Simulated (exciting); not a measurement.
## Electron–core-hole interaction in the Cd L₃ spectrum of CdS (Hawleyite)

Aim: the Cd L₃ absorption edge of CdS (Hawleyite) with the electron–hole interaction treated explicitly, and what each term of the kernel does.

Program: exciting sodium. Level of theory: X-ray absorption, core-level Bethe-Salpeter equation, exchange and statically screened direct term, Tamm-Dancoff, all-electron LAPW+lo PBE. Results are calculated unless marked as measured.

Report form: the programs' logs are mostly left out.

### 1. The structure

It takes space group F-43m (No. 216, cubic). Conventional cell: a = 5.833 Å, b = 5.833 Å, c = 5.833 Å, α = 90.00°, β = 90.00°, γ = 90.00°. Nearest to Cd lie 4 S at 2.53 Å. Nearest to S lie 4 Cd at 2.53 Å. Farther neighbours and most contacts between anions are not listed.

As a file:

```cif
data_structure
_symmetry_space_group_name_H-M 'P 1'
_symmetry_Int_Tables_number 1
_cell_length_a 4.1246
_cell_length_b 4.1246
_cell_length_c 4.1246
_cell_angle_alpha 60.000
_cell_angle_beta 60.000
_cell_angle_gamma 60.000
_cell_volume 49.62
loop_
_atom_site_label
_atom_site_type_symbol
_atom_site_fract_x
_atom_site_fract_y
_atom_site_fract_z
_atom_site_occupancy
Cd1 Cd 0.00000 0.00000 0.00000 1
S2 S 0.75000 0.75000 0.75000 1
```

Differences between curves are given as r.m.s. difference over r.m.s. height.

### 2. Ground state

The species files are the program's own, with muffin-tin radii set in the input.

input.xml

```
<input>
  <title>CdS</title>
  <structure speciespath="." autormt="false" epslat="1.0e-5">
    <crystal>
      <basevect>0.0000000000 5.5113862415 5.5113862415</basevect>
      <basevect>5.5113862415 0.0000000000 5.5113862415</basevect>
      <basevect>5.5113862415 5.5113862415 0.0000000000</basevect>
    </crystal>
    <species speciesfile="Cd.xml" rmt="2.300">
      <atom coord="0.0000000000 0.0000000000 0.0000000000"/>
    </species>
    <species speciesfile="S.xml" rmt="2.300">
      <atom coord="0.7500000000 0.7500000000 0.7500000000"/>
    </species>
  </structure>
  <groundstate do="fromscratch" xctype="GGA_PBE" ngridk="4 4 4" rgkmax="7" gmaxvr="14" nempty="8" swidth="0.001" maxscl="100" epsengy="1e-5"/>
</input>
```

The run is started by

```sh
$ OMP_NUM_THREADS=1 mpirun -n 2 exciting
```

Run time: 15 s. Hardware: 2 MPI ranks of Arm Neoverse V1, shared host.

The mesh shows a gap of 1.11 eV. Core levels (Dirac, from the valence top):

```tsv
atom	level	energy (eV)
Cd	2s1/2	-3930.3
Cd	2p1/2	-3658.5
Cd	2p3/2	-3466.0
Cd	3s1/2	-728.9
Cd	3p1/2	-620.0
Cd	3p3/2	-585.6
Cd	3d3/2	-393.0
Cd	3d5/2	-386.0
Cd	4s1/2	-101.4
```

### 3. A richer basis for the empty states

Each species file gets more local orbitals, built from u and its energy derivative at 0.15 Ha and u at 0.9 Ha.

input.xml is that of step 2.

SPECIES.xml, added lines

```
<lo l="L">  <!-- L = 0, 1, 2 -->
  <wf matchingOrder="0" trialEnergy="0.1500" searchE="false"/>
  <wf matchingOrder="1" trialEnergy="0.1500" searchE="false"/>
  <wf matchingOrder="0" trialEnergy="0.9000" searchE="false"/>
</lo>
```

The run is started by

```sh
$ OMP_NUM_THREADS=1 mpirun -n 2 exciting
```

Elapsed: 15 s, on 2 MPI ranks.

Against the first ground state the total energy moves by -9 meV an atom and the gap by -0.01 eV.

### 4. Screening, kernels and BSE for Cd atom 1

The absorber has 4 S at 2.53 Å (tetrahedral, site symmetry -43m).

input.xml: that of step 3 with these lines changed.

```diff
@@ -15,3 +15,19 @@
   </structure>
-  <groundstate do="fromscratch" xctype="GGA_PBE" ngridk="4 4 4" rgkmax="7" gmaxvr="14" nempty="8" swidth="0.001" maxscl="100" epsengy="1e-5"/>
+  <groundstate do="skip" xctype="GGA_PBE" ngridk="4 4 4" rgkmax="7" gmaxvr="14" nempty="8" swidth="0.001" maxscl="100" epsengy="1e-5"/>
+  <xs xstype="BSE" ngridk="4 4 4" ngridq="4 4 4" vkloff="0.097 0.273 0.493" rgkmax="7" nempty="23" gqmax="3" lmaxapwwf="5" lmaxemat="3" broad="0.04594" tevout="true">
+    <energywindow intv="126.971 128.588" points="439"/>
+    <screening screentype="full" nempty="42"/>
+    <BSE xas="true" xasspecies="1" xasatom="1" xasedge="L3" bsetype="singlet" nstlxas="1 19"/>
+    <qpointset>
+      <qpoint>0 0 0</qpoint>
+    </qpointset>
+    <plan>
+      <doonly task="xsgeneigvec"/>
+      <doonly task="writepmatxs"/>
+      <doonly task="scrgeneigvec"/>
+      <doonly task="scrwritepmat"/>
+      <doonly task="screen"/>
+      <doonly task="scrcoulint"/>
+    </plan>
+  </xs>
 </input>
```

input.xml for the exchange start (cutoff and plan only)

```
  gqmax="2"
  <plan>
    <doonly task="exccoulint"/>
  </plan>
```

input.xml for the last start (plan only)

```
  <plan>
    <doonly task="bse"/>
  </plan>
```

The run is started by

```sh
$ OMP_NUM_THREADS=1 mpirun -n 2 exciting
$ OMP_NUM_THREADS=1 mpirun -n 2 exciting
$ OMP_NUM_THREADS=2 exciting
```

Run time: 17 min. Hardware: 2 MPI ranks.

Wall time by task: xsgeneigvec 3.8 s, writepmatxs 9.3 s, scrgeneigvec 2.4 s, scrwritepmat 1.9 s, screen 82 s, scrcoulint 4.2 min, exccoulint 9 min, bse 1.7 min.

The Cd L₃ spectrum of Cd atom 1 (energy from the Kohn–Sham onset, core level to the lowest empty state found on the meshes used, 3467.05 eV; the ground-state mesh sets it, and the shifted mesh has its lowest transition 0.74 eV above it; Im ε scaled to the maximum of the singlet run; cut below the end of the band set):

```tsv
E (eV)	Im ε
-9.0	0.03
-8.5	0.03
-8.0	0.03
-7.5	0.03
-7.0	0.04
-6.5	0.04
-6.0	0.04
-5.5	0.05
-5.0	0.05
-4.5	0.06
-4.0	0.06
-3.5	0.07
-3.0	0.08
-2.5	0.10
-2.0	0.12
-1.5	0.14
-1.0	0.17
-0.5	0.23
0.0	0.29
0.5	0.38
1.0	0.48
1.5	0.59
2.0	0.70
2.5	0.78
3.0	0.80
3.5	0.80
4.0	0.79
4.5	0.79
5.0	0.80
5.5	0.81
6.0	0.81
6.5	0.81
7.0	0.83
7.5	0.87
8.0	0.92
8.5	0.94
9.0	0.94
9.5	0.95
10.0	0.97
10.5	0.97
11.0	0.95
11.5	0.93
12.0	0.91
12.5	0.89
13.0	0.87
13.5	0.87
14.0	0.86
14.5	0.84
15.0	0.83
15.5	0.82
16.0	0.83
16.5	0.86
17.0	0.91
17.5	0.96
18.0	0.98
18.5	0.99
19.0	0.99
19.5	1.00
20.0	0.99
20.5	0.96
21.0	0.91
```

Maxima (height): 3.0 eV (0.80), 10.3 eV (0.97) and 19.5 eV (1.00).

The Hamiltonian has 4864 rows. The lowest groups of eigenvalues and the brightest ones, on the scale above (the program counts from the shifted mesh's onset, 0.74 eV higher). Core spinors bring spin-forbidden partners, so dark means forbidden by spin or by symmetry, and the shifted mesh splits states that symmetry would keep together:

```tsv
energy (eV)	states within 10 meV	relative strength
0.231	4	0.54
0.684	4	0.73
0.962	4	0.41
1.181	4	0.21
1.311	4	0.18
1.441	4	0.085
2.247	4	0.57
7.710	8	0.78
8.188	4	1.00
8.208	4	0.76
17.540	4	0.54
```

### 5. Independent particles

input.xml: that of step 4 with these lines changed.

```diff
@@ -19,3 +19,3 @@
     <screening screentype="full" nempty="42"/>
-    <BSE xas="true" xasspecies="1" xasatom="1" xasedge="L3" bsetype="singlet" nstlxas="1 19"/>
+    <BSE xas="true" xasspecies="1" xasatom="1" xasedge="L3" bsetype="IP" nstlxas="1 19"/>
     <qpointset>
@@ -24,8 +24,3 @@
     <plan>
-      <doonly task="xsgeneigvec"/>
-      <doonly task="writepmatxs"/>
-      <doonly task="scrgeneigvec"/>
-      <doonly task="scrwritepmat"/>
-      <doonly task="screen"/>
-      <doonly task="scrcoulint"/>
+      <doonly task="bse"/>
     </plan>
```

The run is started by

```sh
$ OMP_NUM_THREADS=2 exciting
```

Wall time 1.5 s (2 threads).

Maxima (height): 12.6 eV (0.88); the curve is highest at the end of the window. Against the singlet run the r.m.s. difference is 21 %. Moving the earlier curve by +1.9 eV leaves 13 %. The highest maximum lies at 12.6 eV (0.88), against 19.5 eV (1.00).

### 6. Exchange alone

input.xml: that of step 5 with these lines changed.

```diff
@@ -19,3 +19,3 @@
     <screening screentype="full" nempty="42"/>
-    <BSE xas="true" xasspecies="1" xasatom="1" xasedge="L3" bsetype="IP" nstlxas="1 19"/>
+    <BSE xas="true" xasspecies="1" xasatom="1" xasedge="L3" bsetype="RPA" nstlxas="1 19"/>
     <qpointset>
```

The run is started by

```sh
$ OMP_NUM_THREADS=2 exciting
```

Run time: 1.8 min. Hardware: 2 threads.

Maxima (height): 12.6 eV (0.88); the curve is highest at the end of the window. The spectrum is that of the independent-particle run within 1 %.

### 7. Coarser mesh

Changed against the first singlet run: k mesh from 4×4×4 to 2×2×2.

input.xml: that of step 6 with these lines changed.

```diff
@@ -16,6 +16,6 @@
   <groundstate do="skip" xctype="GGA_PBE" ngridk="4 4 4" rgkmax="7" gmaxvr="14" nempty="8" swidth="0.001" maxscl="100" epsengy="1e-5"/>
-  <xs xstype="BSE" ngridk="4 4 4" ngridq="4 4 4" vkloff="0.097 0.273 0.493" rgkmax="7" nempty="23" gqmax="3" lmaxapwwf="5" lmaxemat="3" broad="0.04594" tevout="true">
+  <xs xstype="BSE" ngridk="2 2 2" ngridq="2 2 2" vkloff="0.097 0.273 0.493" rgkmax="7" nempty="23" gqmax="3" lmaxapwwf="5" lmaxemat="3" broad="0.04594" tevout="true">
     <energywindow intv="126.971 128.588" points="439"/>
     <screening screentype="full" nempty="42"/>
-    <BSE xas="true" xasspecies="1" xasatom="1" xasedge="L3" bsetype="RPA" nstlxas="1 19"/>
+    <BSE xas="true" xasspecies="1" xasatom="1" xasedge="L3" bsetype="singlet" nstlxas="1 19"/>
     <qpointset>
@@ -24,3 +24,8 @@
     <plan>
-      <doonly task="bse"/>
+      <doonly task="xsgeneigvec"/>
+      <doonly task="writepmatxs"/>
+      <doonly task="scrgeneigvec"/>
+      <doonly task="scrwritepmat"/>
+      <doonly task="screen"/>
+      <doonly task="scrcoulint"/>
     </plan>
```

input.xml for the exchange start (cutoff and plan only)

```
  gqmax="2"
  <plan>
    <doonly task="exccoulint"/>
  </plan>
```

input.xml for the last start (plan only)

```
  <plan>
    <doonly task="bse"/>
  </plan>
```

The run is started by

```sh
$ OMP_NUM_THREADS=1 mpirun -n 2 exciting
$ OMP_NUM_THREADS=1 mpirun -n 2 exciting
$ OMP_NUM_THREADS=2 exciting
```

Elapsed: 98 s, on 2 MPI ranks.

Wall time by task: xsgeneigvec 2.7 s, writepmatxs 2.5 s, scrgeneigvec 1.2 s, scrwritepmat 1.6 s, screen 6.9 s, scrcoulint 7.6 s, exccoulint 69 s, bse 1.1 s.

These settings are cheaper. The spectrum differs from the singlet run by 4 % r.m.s. The highest maximum lies at 19.9 eV (1.07), against 19.5 eV (1.00). The first bright state moves from 0.23 to 0.42 eV. The lowest bare transition of this run lies at 1.76 eV, against 0.74. A coarse mesh samples few band energies, and it inflates the long-range part of the attraction.

```tsv
E (eV)	first run	this run
-9.0	0.03	0.03
-8.0	0.03	0.03
-7.0	0.04	0.04
-6.0	0.04	0.04
-5.0	0.05	0.05
-4.0	0.06	0.07
-3.0	0.08	0.09
-2.0	0.12	0.12
-1.0	0.17	0.18
0.0	0.29	0.31
1.0	0.48	0.48
2.0	0.70	0.70
3.0	0.80	0.78
4.0	0.79	0.76
5.0	0.80	0.81
6.0	0.81	0.85
7.0	0.83	0.87
8.0	0.92	0.94
9.0	0.94	0.94
10.0	0.97	0.93
11.0	0.95	0.91
12.0	0.91	0.91
13.0	0.87	0.87
14.0	0.86	0.84
15.0	0.83	0.84
16.0	0.83	0.87
17.0	0.91	0.93
18.0	0.98	0.99
19.0	0.99	1.05
20.0	0.99	1.07
21.0	0.91	0.95
```

### 8. From independent particles to the full kernel

```tsv
level	curve passes 0.15 (eV)	highest maximum (eV)	its height
IP	0.6	12.6	0.88
RPA	0.6	12.6	0.88
singlet	-1.3	19.5	1.00
```

```tsv
E (eV)	IP	RPA	singlet
-9.0	0.02	0.02	0.03
-8.0	0.02	0.02	0.03
-7.0	0.03	0.03	0.04
-6.0	0.03	0.03	0.04
-5.0	0.03	0.03	0.05
-4.0	0.04	0.04	0.06
-3.0	0.05	0.05	0.08
-2.0	0.06	0.06	0.12
-1.0	0.08	0.08	0.17
0.0	0.12	0.12	0.29
1.0	0.18	0.18	0.48
2.0	0.31	0.31	0.70
3.0	0.48	0.48	0.80
4.0	0.59	0.59	0.79
5.0	0.63	0.63	0.80
6.0	0.66	0.66	0.81
7.0	0.67	0.67	0.83
8.0	0.70	0.70	0.92
9.0	0.78	0.78	0.94
10.0	0.82	0.82	0.97
11.0	0.87	0.87	0.95
12.0	0.88	0.88	0.91
13.0	0.88	0.88	0.87
14.0	0.88	0.88	0.86
15.0	0.86	0.86	0.83
16.0	0.83	0.83	0.83
17.0	0.85	0.85	0.91
18.0	0.96	0.96	0.98
19.0	1.05	1.05	0.99
20.0	1.14	1.14	0.99
21.0	1.22	1.22	0.91
```

### 9. Outcome

```json
{
  "absorber and edge": "Cd L₃, atom 1",
  "surroundings": "4 S at 2.53 Å (tetrahedral, site symmetry -43m)",
  "first bright state": "0.23 eV from the Kohn–Sham onset, on this mesh",
  "highest maximum": "19.5 eV",
  "cost of the BSE run": "17 min on 2 MPI ranks of Arm Neoverse V1, shared host; the last task ran on as many threads"
}
```

What this shows: Is a core exciton bound? Undecided on this mesh: the first bright state (over 5 % of the brightest) lies at 0.23 eV from the Kohn–Sham onset and at -0.51 eV from the lowest bare transition of its own mesh. Exchange alone changes the independent-particle spectrum by 0.0 % r.m.s. A mesh of 64 points doesn't converge binding energies, and fine structure above the first lines is partly noise of the mesh. The kernel cutoff is low for a compact core orbital, so the effect of exchange is a lower bound. The zero comes from the unshifted 4×4×4 ground-state mesh; it is exact only where the band minimum lies on that mesh. The conduction states carry no spin here, so the exchange coupling to the spinor core hole is only partly held. This core level is treated alone, with no coupling to its spin–orbit partner. The Kohn–Sham onset, 3467 eV, is no photon energy (tabulated edge of the element: 3538 eV): the scale needs a rigid shift. No quasiparticle correction widens the gap or stretches the bands. Vibrations and energy-dependent lifetimes are left out. The structure is a published determination, not relaxed.

[Logs are printed without paths, hosts, clocks, repeated set-up lines and the standing remarks that a program may print on its own settings, such as how far it seeks lower states.]

[Hosts, paths, dates, database ids (printed as entryN), source tags and the programs' standing remarks are cut or masked in the printed files.]
